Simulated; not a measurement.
### Aqueous N(CH3)4+ and triflate, 2.8 mol of salt per kg of water at 300 K (85 atoms): a short ab initio trajectory

The cell holds 85 atoms: 5 C, 1 N, 52 H, 23 O, 1 S and 3 F. Its edges and angles: a = 9.548 Å, b = 9.548 Å, c = 9.548 Å, α = 90.0°, β = 90.0°, γ = 90.0°. 20 H2O, 1 N(CH3)4+, 1 triflate placed at random, at 1.11 g/cm^3; overlaps pushed apart, then 10 ps at 420 K with MMFF94 bonds, angles, torsions, charges and radii (Halgren, J. Comput. Chem. 17, 490 (1996)) in harmonic and 12-6 forms; SPC/E water (Berendsen, Grigera and Straatsma, J. Phys. Chem. 91, 6269 (1987)). Snapshot after 20 ps at 300 K and fixed volume.

* method: Kohn-Sham DFT, RPBE+D4, PAW (set soft_2), plane waves
* program: unnamed code
* settings of one run: cutoff 420 eV, 1×1×1 k-mesh, fixed occupations, threads 4, outputs asked (forces), repeats 1×1×1
* cost: 2 runs, 43 min in all on 4 threads of Arm Neoverse V2, shared host (the runs of this entry)
* notes: One k-point samples the zone, so gaps and level spacings can miss the band edges.
* mean temperature, second half: 298.8 K
* temperature swing, second half: 19.73 K
* slope of the conserved energy against time, by least squares: -0.083 meV/atom/ps
* wall time of the 2 DFT runs: 43 min

Over the second half of 374 fs the temperature averages 299 K, rising from about 279 to 317 K (means over the first and last quarter of that half). The conserved energy stays within 0.10 meV/atom. The run spans 0.37 ps, too short for its means to be equilibrium values.

[Hosts, paths, dates, database ids (printed as entryN), source tags and the programs' standing remarks are cut or masked in the printed files.]

[The MMFF94 radii named for the starting cell were scaled by 0.96; in molecules described by MMFF94, hydrogen bound to N, O or S took a small fixed 12-6 site in their place.]
